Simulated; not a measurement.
# SiBi2O5 (Cmc2_1): H_O, q = −1

How does the lattice of SiBi2O5 (Cmc2_1) respond to H_O at charge −1, and which states lie at the filling edge? The model is a cell of 64 host atoms with 1 O taken out and 1 H put in.

Method: plane-wave PAW DFT, PBEsol; relaxation and single points of a defect supercell at fixed charge in a uniform background.

## 1. Set-up

The cell holds 64 atoms: 8 Si, 16 Bi, 39 O and 1 H. Cell: a = 10.655 Å, b = 10.961 Å, c = 8.065 Å, α = 109.9°, β = 90.0°, γ = 90.0°. It derives from SiBi2O5 (space group Cmc2_1). Nearest the centre at fractional (0.492, 0.621, 0.501): H23 at 0.00 Å, Bi22 at 2.18 Å, Bi36 at 2.26 Å, Bi19 at 2.31 Å, Bi53 at 2.49 Å, O57 at 2.67 Å, O25 at 2.67 Å, O26 at 2.74 Å. The cell carries charge −1.

The host's dielectric constants go in as inputs: (4.57, 5.22, 5.26) for the electrons alone, (17.71, 36.94, 38.67) with the ions, computed on the host (DFPT, PBEsol).

The cell's shortest repeat is 8.1 Å.

## 2. Geometry, PBEsol

Each atom starts 0.08 Å or so off its site in a random direction. Forces are taken at one point at (¼, ¼, ¼). The cell holds 1 electron more than the neutral one, with a uniform background that keeps it neutral on the whole.

Input file qm1.relax/input.yaml:

```yaml
crystal:
  lattice:
    - [0.0, 0.0, -10.65471664]
    - [0.0, 10.96114708, 0.0]
    - [7.58560183, -2.74028677, 0.0]
  atoms:
    - { symbol: Si, position: [0.09979306, 0.16058631, 0.0] }
    - { symbol: Si, position: [0.34979306, 0.33941369, 0.0] }
    - { symbol: Bi, position: [0.37758924, 0.02779022, 0.66926942] }
    - { symbol: Bi, position: [0.12758924, 0.47220978, 0.33073058] }
    - { symbol: Bi, position: [0.12758924, 0.30684449, 0.66926942] }
    - { symbol: Bi, position: [0.37758924, 0.19315551, 0.33073058] }
    - { symbol: O, position: [0.49242839, 0.1206775, 0.50094877] }
    - { symbol: O, position: [0.24242839, 0.3793225, 0.49905123] }
    - { symbol: O, position: [0.24242839, 0.12979689, 0.50094877] }
    - { symbol: O, position: [0.49242839, 0.37020311, 0.49905123] }
    - { symbol: O, position: [0.08770652, 0.04099567, 0.81619981] }
    - { symbol: O, position: [0.33770652, 0.45900433, 0.18380019] }
    - { symbol: O, position: [0.48575963, 0.26527088, 0.0] }
    - { symbol: O, position: [0.23575963, 0.23472912, 0.0] }
    - { symbol: O, position: [0.08770652, 0.13289577, 0.18380019] }
    - { symbol: O, position: [0.33770652, 0.36710423, 0.81619981] }
    - { symbol: Si, position: [0.09979306, 0.66058631, 0.0] }
    - { symbol: Si, position: [0.34979306, 0.83941369, 0.0] }
    - { symbol: Bi, position: [0.37758924, 0.52779022, 0.66926942] }
    - { symbol: Bi, position: [0.12758924, 0.97220978, 0.33073058] }
    - { symbol: Bi, position: [0.12758924, 0.80684449, 0.66926942] }
    - { symbol: Bi, position: [0.37758924, 0.69315551, 0.33073058] }
    - { symbol: H, position: [0.49242839, 0.6206775, 0.50094877] }
    - { symbol: O, position: [0.24242839, 0.8793225, 0.49905123] }
    - { symbol: O, position: [0.24242839, 0.62979689, 0.50094877] }
    - { symbol: O, position: [0.49242839, 0.87020311, 0.49905123] }
    - { symbol: O, position: [0.08770652, 0.54099567, 0.81619981] }
    - { symbol: O, position: [0.33770652, 0.95900433, 0.18380019] }
    - { symbol: O, position: [0.48575963, 0.76527088, 0.0] }
    - { symbol: O, position: [0.23575963, 0.73472912, 0.0] }
    - { symbol: O, position: [0.08770652, 0.63289577, 0.18380019] }
    - { symbol: O, position: [0.33770652, 0.86710423, 0.81619981] }
    - { symbol: Si, position: [0.59979306, 0.16058631, 0.0] }
    - { symbol: Si, position: [0.84979306, 0.33941369, 0.0] }
    - { symbol: Bi, position: [0.87758924, 0.02779022, 0.66926942] }
    - { symbol: Bi, position: [0.62758924, 0.47220978, 0.33073058] }
    - { symbol: Bi, position: [0.62758924, 0.30684449, 0.66926942] }
    - { symbol: Bi, position: [0.87758924, 0.19315551, 0.33073058] }
    - { symbol: O, position: [0.99242839, 0.1206775, 0.50094877] }
    - { symbol: O, position: [0.74242839, 0.3793225, 0.49905123] }
    - { symbol: O, position: [0.74242839, 0.12979689, 0.50094877] }
    - { symbol: O, position: [0.99242839, 0.37020311, 0.49905123] }
    - { symbol: O, position: [0.58770652, 0.04099567, 0.81619981] }
    - { symbol: O, position: [0.83770652, 0.45900433, 0.18380019] }
    - { symbol: O, position: [0.98575963, 0.26527088, 0.0] }
    - { symbol: O, position: [0.73575963, 0.23472912, 0.0] }
    - { symbol: O, position: [0.58770652, 0.13289577, 0.18380019] }
    - { symbol: O, position: [0.83770652, 0.36710423, 0.81619981] }
    - { symbol: Si, position: [0.59979306, 0.66058631, 0.0] }
    - { symbol: Si, position: [0.84979306, 0.83941369, 0.0] }
    - { symbol: Bi, position: [0.87758924, 0.52779022, 0.66926942] }
    - { symbol: Bi, position: [0.62758924, 0.97220978, 0.33073058] }
    - { symbol: Bi, position: [0.62758924, 0.80684449, 0.66926942] }
    - { symbol: Bi, position: [0.87758924, 0.69315551, 0.33073058] }
    - { symbol: O, position: [0.99242839, 0.6206775, 0.50094877] }
    - { symbol: O, position: [0.74242839, 0.8793225, 0.49905123] }
    - { symbol: O, position: [0.74242839, 0.62979689, 0.50094877] }
    - { symbol: O, position: [0.99242839, 0.87020311, 0.49905123] }
    - { symbol: O, position: [0.58770652, 0.54099567, 0.81619981] }
    - { symbol: O, position: [0.83770652, 0.95900433, 0.18380019] }
    - { symbol: O, position: [0.98575963, 0.76527088, 0.0] }
    - { symbol: O, position: [0.73575963, 0.73472912, 0.0] }
    - { symbol: O, position: [0.58770652, 0.63289577, 0.18380019] }
    - { symbol: O, position: [0.83770652, 0.86710423, 0.81619981] }
  host:
    repeats: [2, 2, 1]
    atoms:
      - { symbol: Si, position: [0.19958612, 0.32117263, 0.0] }
      - { symbol: Si, position: [0.69958612, 0.67882737, 0.0] }
      # ... 14 more atoms of the perfect host
total_charge: -1
basis:
  ecutwfc: 420
  xc_grid: 2
hamiltonian:
  xc: pbesol
kpoints:
  mp_grid: { grid: [1, 1, 1], shift: [0.25, 0.25, 0.25] }
scf:
  occupations: { method: fixed }
  max_iter: 100
output:
  forces: true
  charged_corrections:
    epsilon: [4.57, 5.22, 5.26]
    static_epsilon: [17.71, 36.94, 38.67]
    defect_position: [0.492498, 0.619727, 0.500303]
relax:
  f_tol: 0.02
  max_steps: 80
  random_displacement: { amplitude: 0.08, seed: 5927 }
checkpoint:
  write: "../qm1.relax.run"
  compress: false
  write_wavefunctions: true
  write_every: 100000
```

Run with:

```
$ dft run input.yaml --threads 4 --pin off --max-ram 6594MiB --backend cpu --events-out ev --progress --plain --runs-dir out
```

Numbers of over 12 decimals in the logs are rounded to 6 here.

Log:

```text
[... repeated set-up lines and file paths are left out, and long positions are rounded to six places ...]
Engine: dft, x86_64-unknown-linux-gnu
Pseudopotentials: kind: paw
Pseudopotential: Si, paw, valence charge 4, recommended cutoff 420 eV (normal), Si.paw
Pseudopotential: Bi, paw, valence charge 15, recommended cutoff 420 eV (normal), Bi.paw
Pseudopotential: O, paw, valence charge 6, recommended cutoff 420 eV (normal), O.paw
Pseudopotential: H, paw, valence charge 1, recommended cutoff 420 eV (normal), H.paw
Functional definition: PBEsol
  exchange = pbesol_x
  correlation = pbesol_c
Crystal: 64 atoms, lattice volume = 885.907 Å³
Basis set: ecut = 420 eV, 17341 PW (Γ), exchange–correlation on 144×150×108 points (8 copies of the dense FFT grid, shifted against one another)
Bands: 318, of which v1, the nominal top of the filled ones, is band 254 counted from 1 (253 counted from 0)
Symmetry: 1 space group operations
k-points: 1
Non-local potential: Si, projectors of the file, l = 0: 2, l = 1: 2, l = 2: 2
Non-local potential: Bi, projectors of the file, l = 0: 2, l = 1: 2, l = 2: 2, l = 3: 2
Non-local potential: O, projectors of the file, l = 0: 2, l = 1: 2, l = 2: 1
Non-local potential: H, projectors of the file, l = 0: 2, l = 1: 1
PAW form: soft (Blöchl's): semilocal exchange-correlation on the pseudo side does not see the compensation charge
PAW frozen core: Si, regenerated for the run's functional, and the local potential with it (the file was generated under x = pbe(κ = 0.804, μ = 0.219515), c = pbe(β = 0.066725))
PAW frozen core: Bi, regenerated for the run's functional, and the local potential with it (the file was generated under x = pbe(κ = 0.804, μ = 0.219515), c = pbe(β = 0.066725))
PAW frozen core: O, regenerated for the run's functional, and the local potential with it (the file was generated under x = pbe(κ = 0.804, μ = 0.219515), c = pbe(β = 0.066725))
PAW one-centre angular grid: Si, 110 points (default); XC on 64 Gauss nodes
PAW one-centre angular grid: Bi, 590 points (default); XC on 64 Gauss nodes
PAW one-centre angular grid: O, 110 points (default); XC on 64 Gauss nodes
PAW one-centre angular grid: H, 110 points (default); XC on 64 Gauss nodes
Initial density: superposition of atomic densities (neutral atoms scaled as one to the charged cell's electrons: chi_scale 0, normalization atom), corrected by the library's trained network
Initial wavefunctions: pseudopotential atomic-orbital guess
Functional: x = pbesol(κ = 0.804, μ = 0.123457), c = pbesol(β = 0.046)
SCF iter   1: F=—  HF=-222735.879203 eV  |F-HF|=—  |Δ(HF+E_count)|=         —  Δρ=2.07e-2  dr2=4.14e0  ethr=1.77e-3  ⟨swp⟩=5.0  Hψ=971  notcnv=0  defer=62
preconditioner: auto → Resta (q_TF=auto, 2.487 Å⁻¹)  ε∞=3.6  [insulator: Δε(μ)=0.114 eV  Ē_g=17.520 eV  n_scr=232 (ndim 8)  ℏωp=28.1 eV  f_vac=0.033  ε∞_Penn≈3.6]
SCF iter   2: F=—  HF=-222735.041001 eV  |F-HF|=—  |Δ(HF+E_count)|=   8.38e-1  Δρ=7.44e-3  dr2=8.93e-1  ethr=8.16e-4  ⟨swp⟩=2.0  Hψ=484  notcnv=0  defer=58
SCF iter   3: F=—  HF=-222734.949848 eV  |F-HF|=—  |Δ(HF+E_count)|=   9.12e-2  Δρ=3.25e-3  dr2=2.70e-1  ethr=1.76e-4  ⟨swp⟩=3.0  Hψ=355  notcnv=0  defer=62
SCF iter   4: F=—  HF=-222734.927836 eV  |F-HF|=—  |Δ(HF+E_count)|=   2.20e-2  Δρ=1.70e-3  dr2=3.63e-2  ethr=5.32e-5  ⟨swp⟩=3.0  Hψ=267  notcnv=0  defer=62
SCF iter   5: F=—  HF=-222734.925736 eV  |F-HF|=—  |Δ(HF+E_count)|=   2.10e-3  Δρ=1.05e-3  dr2=1.59e-2  ethr=7.14e-6  ⟨swp⟩=3.0  Hψ=366  notcnv=0  defer=62
SCF iter   6: F=—  HF=-222734.924426 eV  |F-HF|=—  |Δ(HF+E_count)|=   1.31e-3  Δρ=3.32e-4  dr2=1.42e-3  ethr=3.12e-6  ⟨swp⟩=2.0  Hψ=333  notcnv=0  defer=62
SCF iter   7: F=—  HF=-222734.925712 eV  |F-HF|=—  |Δ(HF+E_count)|=   1.29e-3  Δρ=2.00e-4  dr2=4.58e-4  ethr=2.79e-7  ⟨swp⟩=2.0  Hψ=459  notcnv=0  defer=62
SCF iter   8: F=—  HF=-222734.925765 eV  |F-HF|=—  |Δ(HF+E_count)|=   5.29e-5  Δρ=6.92e-5  dr2=6.38e-5  ethr=9.01e-8  ⟨swp⟩=2.0  Hψ=401  notcnv=0  defer=62
SCF iter   9: F=—  HF=-222734.925805 eV  |F-HF|=—  |Δ(HF+E_count)|=   4.07e-5  Δρ=5.62e-5  dr2=3.79e-5  ethr=1.26e-8  ⟨swp⟩=2.0  Hψ=404  notcnv=0  defer=62
SCF iter  10: F=-222734.925809 eV  HF=-222734.925808 eV  |F-HF|=1.46e-6  |Δ(HF+E_count)|=   2.14e-6  Δρ=1.81e-5  dr2=3.65e-6  ethr=1.97e-9  ⟨swp⟩=3.0  Hψ=980  notcnv=0
SCF 1 converged in 10 iterations: F = -222734.925809 eV  dr2 = 3.65e-6
  greatest PAW one-centre occupation: 0.992 electrons in one spin orbital (limit 2), on the Bi atom at site 53 (counted from 0), in its partial waves of l = 2
relax step   1: F+E_penalty+E_count = -222734.92580910 eV  Δ(F+E_penalty+E_count) = +0.000e0 eV  max|allowed force component| = 4.460e0 eV/Å  Δτ_max = 0.0000 Å  (10 SCF iters, dr2 threshold 1.00e-5 eV, accepted)
[... the SCF cycles and remarks between the steps are left out from here to the last step ...]
relax step   2: F+E_penalty+E_count = -222736.85275260 eV  Δ(F+E_penalty+E_count) = -1.927e0 eV  max|allowed force component| = 2.702e0 eV/Å  Δτ_max = 0.1932 Å  (8 SCF iters, dr2 threshold 1.00e-4 eV, accepted)
relax step   3: F+E_penalty+E_count = -222737.96200055 eV  Δ(F+E_penalty+E_count) = -1.109e0 eV  max|allowed force component| = 1.341e0 eV/Å  Δτ_max = 0.1672 Å  (6 SCF iters, dr2 threshold 1.00e-4 eV, accepted)
relax step   4: F+E_penalty+E_count = -222738.25324326 eV  Δ(F+E_penalty+E_count) = -2.912e-1 eV  max|allowed force component| = 5.259e-1 eV/Å  Δτ_max = 0.1384 Å  (6 SCF iters, dr2 threshold 1.00e-4 eV, accepted)
relax step   5: F+E_penalty+E_count = -222738.38708139 eV  Δ(F+E_penalty+E_count) = -1.338e-1 eV  max|allowed force component| = 1.535e-1 eV/Å  Δτ_max = 0.1627 Å  (6 SCF iters, dr2 threshold 4.25e-5 eV, accepted)
relax step   6: F+E_penalty+E_count = -222738.39667733 eV  Δ(F+E_penalty+E_count) = -9.596e-3 eV  max|allowed force component| = 1.656e-1 eV/Å  Δτ_max = 0.1232 Å  (8 SCF iters, dr2 threshold 2.01e-6 eV, accepted)
relax step   7: F+E_penalty+E_count = -222738.40896172 eV  Δ(F+E_penalty+E_count) = -1.228e-2 eV  max|allowed force component| = 1.039e-1 eV/Å  Δτ_max = 0.0728 Å  (8 SCF iters, dr2 threshold 2.34e-6 eV, accepted)
relax step   8: F+E_penalty+E_count = -222738.41691854 eV  Δ(F+E_penalty+E_count) = -7.957e-3 eV  max|allowed force component| = 3.220e-2 eV/Å  Δτ_max = 0.0298 Å  (6 SCF iters, dr2 threshold 4.25e-6 eV, accepted)
relax step   9: F+E_penalty+E_count = -222738.41737383 eV  Δ(F+E_penalty+E_count) = -4.553e-4 eV  max|allowed force component| = 3.365e-2 eV/Å  Δτ_max = 0.0198 Å  (7 SCF iters, accepted)
SCF iter   1: F=—  HF=-222738.417281 eV  |F-HF|=—  |Δ(HF+E_count)|=         —  Δρ=2.98e-4  dr2=6.02e-4  ethr=1.27e-6  ⟨swp⟩=5.0  Hψ=609  notcnv=0  defer=62
SCF iter   2: F=—  HF=-222738.417161 eV  |F-HF|=—  |Δ(HF+E_count)|=   1.19e-4  Δρ=1.56e-4  dr2=1.49e-4  ethr=1.19e-7  ⟨swp⟩=2.0  Hψ=340  notcnv=0  defer=60
SCF iter   3: F=—  HF=-222738.417192 eV  |F-HF|=—  |Δ(HF+E_count)|=   3.09e-5  Δρ=7.15e-5  dr2=8.66e-5  ethr=2.93e-8  ⟨swp⟩=2.0  Hψ=394  notcnv=0  defer=59
SCF iter   4: F=—  HF=-222738.418243 eV  |F-HF|=—  |Δ(HF+E_count)|=   1.05e-3  Δρ=1.82e-5  dr2=3.43e-6  ethr=1.70e-8  ⟨swp⟩=2.0  Hψ=346  notcnv=0  defer=59
SCF iter   5: F=—  HF=-222738.418243 eV  |F-HF|=—  |Δ(HF+E_count)|=   1.20e-7  Δρ=1.05e-5  dr2=9.21e-7  ethr=6.74e-10  ⟨swp⟩=2.0  Hψ=401  notcnv=0  defer=59
SCF iter   6: F=-222738.418242 eV  HF=-222738.418242 eV  |F-HF|=1.46e-8  |Δ(HF+E_count)|=   9.81e-8  Δρ=3.09e-6  dr2=6.70e-8  ethr=1.97e-11  ⟨swp⟩=3.0  Hψ=1154  notcnv=0
SCF 10 converged in 6 iterations: F = -222738.418242 eV  dr2 = 6.70e-8
relax step  10: F+E_penalty+E_count = -222738.41824245 eV  Δ(F+E_penalty+E_count) = -8.686e-4 eV  max|allowed force component| = 1.642e-2 eV/Å  Δτ_max = 0.0116 Å  (6 SCF iters, accepted)
NSCF: frozen V_eff on 1 k-points
the band table was solved once a step of the walk had ended and its energy, with any forces and stress, was formed, with the checks that follow a solve (1339 applications of the Hamiltonian). They found nothing against the state; [...]
SCF converged after 6 iterations
Free energy (F): -222738.418242 eV
Harris-Foulkes:  -222738.418242 eV  (|F-HF|=1.46e-8)
Internal energy: -222738.418242 eV  (E = F + TS)
E sigma→0 (E₀):  -222738.418242 eV
Fermi energy:    11.397420 eV
--- Per-component energies (eV) ---
  E_band       = -1512.663269
  E_kinetic    = 12074.366607
  E_local      = -39054.567599  (includes V_loc(G=0)·N_el)
  E_nonlocal   = 11146.099665
  E_hartree    = 13371.385961
  E_xc         = -5732.359692
  E_vxc        = -6388.842828  (∫ρ·V_xc dr)
  E_paw        = -178098.516041  (= ΣΔE_a)
  E_vpaw       = -6032.579462  (= ΣTr[D̂ρ^β])
  E_aug_tail   = 0.087516  (compensation charges beyond the density's cutoff)
  E_ewald      = -36447.979408
  E_core_change = 3.064749  (= ΣΔE_core)
  E_smearing   = -0.000000  (= −TS)
  E_closure    = 0.000000  (closes the sum)
  E_deformation_potential = -15.946184  (in the stress; not in F)
  Σ components = -222738.418242   (vs F -222738.418242, Δ=0.00e0)
--- Forces (eV/Å), atoms counted from 1 ---
  atom   1  Si     0.00975884    -0.00453687    -0.00035282
  atom   2  Si    -0.01372900     0.00229172     0.00662285
  [... 7 atoms left out ...]
  atom  10  O      0.00244878     0.00291676     0.00296791
  [... 8 atoms left out ...]
  atom  19  Bi     0.00238852     0.00023051     0.00134541
  [... 2 atoms left out ...]
  atom  22  Bi    -0.00595272     0.00260113    -0.00806474
  atom  23  H      0.00550164    -0.00130640     0.00763918
  [... 1 atom left out ...]
  atom  25  O      0.00071428    -0.00255507    -0.00205622
  atom  26  O     -0.00235521     0.00288983     0.00325399
  [... 9 atoms left out ...]
  atom  36  Bi    -0.00632480     0.00029920    -0.01642274
  [... 16 atoms left out ...]
  atom  53  Bi     0.00308857    -0.00313749     0.00119180
  [... 3 atoms left out ...]
  atom  57  O     -0.00059664    -0.00079420    -0.00145622
  [... 5 atoms left out ...]
  atom  63  O      0.00051232     0.00234847    -0.00033332
  [... 1 atom left out ...]
  max |Σ_I F_I| component: 1.22e-5 eV/Å
--- Charged-cell corrections in eV (Makov–Payne, q = -1.000 e, ε = [17.710, 36.940, 38.670]) ---
  F (periodic)     = -222738.418242  (uncorrected; the corrections below are reported, never added to it)
  E_corr1          = +0.072607  (monopole, q²α_M/2ε̄L, of the cell on which ε is isotropic)
  F Makov-Payne    = -222738.345636  (F + E_corr1; no measured alignment; for a localised charge, not one spread in a band: unchecked)
  no potential alignment in this run, which stands beside a crystal: run the host's input off dft write-host-input, and read the two finished runs by dft place-levels (neither reads a slab, a wire or a sheet, whose cell leaves a vacuum)
--- Band table (eV) ---
  k-point 0: bands = ["-13.4526", "-13.4378", "-13.4209", "-13.4167", [... 310 left out ...] "17.6271", "17.7110", "17.7327", "17.7807"]
--- Relaxed structure (10 steps of the walk, 10 accepted, 0 SCFs on fresh bases) ---
  F+E_penalty+E_count = -222738.41824245 eV   max|allowed force component| = 1.642e-2 eV/Å
  atoms:
    - { symbol: Si, position: [0.101655, 0.162084, -0.000823] }
    - { symbol: Si, position: [0.352612, 0.340292, -0.000204] }
    [... 7 atoms left out ...]
    - { symbol: O, position: [0.494077, 0.374119, 0.497394] }
    [... 8 atoms left out ...]
    - { symbol: Bi, position: [0.374218, 0.524702, 0.676379] }
    [... 2 atoms left out ...]
    - { symbol: Bi, position: [0.378793, 0.695336, 0.330448] }
    - { symbol: H, position: [0.487002, 0.631748, 0.494042] }
    [... 1 atom left out ...]
    - { symbol: O, position: [0.247242, 0.627520, 0.503549] }
    - { symbol: O, position: [0.493874, 0.872583, 0.499951] }
    [... 9 atoms left out ...]
    - { symbol: Bi, position: [0.632151, 0.466548, 0.323879] }
    [... 16 atoms left out ...]
    - { symbol: Bi, position: [0.628058, 0.812261, 0.676651] }
    [... 3 atoms left out ...]
    - { symbol: O, position: [0.734952, 0.628156, 0.503895] }
    [... 5 atoms left out ...]
    - { symbol: O, position: [0.591334, 0.633642, 0.183269] }
    [... 1 atom left out ...]
```

The job ended after 55 s (4 threads of Intel Xeon 6975P-C (Granite Rapids), shared host; peak memory 1.9 GiB; 3.3 min of CPU time).

The steps of the relaxation:

```
step  energy less that of the first step (eV)  largest force component (eV/Å)
   1                                   0.0000                          4.4605
   2                                  -1.9269                          2.7019
   3                                  -3.0362                          1.3409
   4                                  -3.3274                          0.5259
   5                                  -3.4613                          0.1535
   6                                  -3.4709                          0.1656
   7                                  -3.4832                          0.1039
   8                                  -3.4911                          0.0322
   9                                  -3.4916                          0.0336
  10                                  -3.4924                          0.0164
```

The atoms that moved most (Å, from the sites as typed, ahead of the random displacement, the mean shift of all atoms taken out):

```
atom      dx      dy      dz  length
 H23  -0.044   0.139   0.061   0.158
 O57   0.030  -0.028   0.083   0.092
Bi19   0.062  -0.055   0.039   0.091
 O44  -0.004  -0.032   0.077   0.083
Bi36  -0.044  -0.045  -0.046   0.078
Bi53   0.064   0.038  -0.002   0.074
 O40  -0.061  -0.035  -0.009   0.071
 Bi5  -0.026  -0.046   0.047   0.071
```

The largest force component ends at 0.0164 eV/Å, within the tolerance of 0.02 eV/Å. The energy fell by 3.49 eV, counted from the randomly displaced start.

Neighbours of H23 at the end:

```
atom  distance (Å)
Bi22         2.045
Bi36         2.422
Bi19         2.481
Bi53         2.522
 O25         2.557
 O26         2.625
 O57         2.644
 O63         2.748
```

[end of part 1 of 2]

[Logs are printed without paths, hosts, clocks, repeated set-up lines and the standing remarks that a program may print on its own settings, such as how far it seeks lower states.]

[Hosts, paths, dates, database ids (printed as entryN), source tags and the programs' standing remarks are cut or masked in the printed files.]

[A defect's name tells the site on which it was built; relaxed atoms can leave that site.]

[For some hosts the program warned that the k-mesh of the response run may be too coarse for force constants and the static dielectric constant; such warnings are not shown here.]
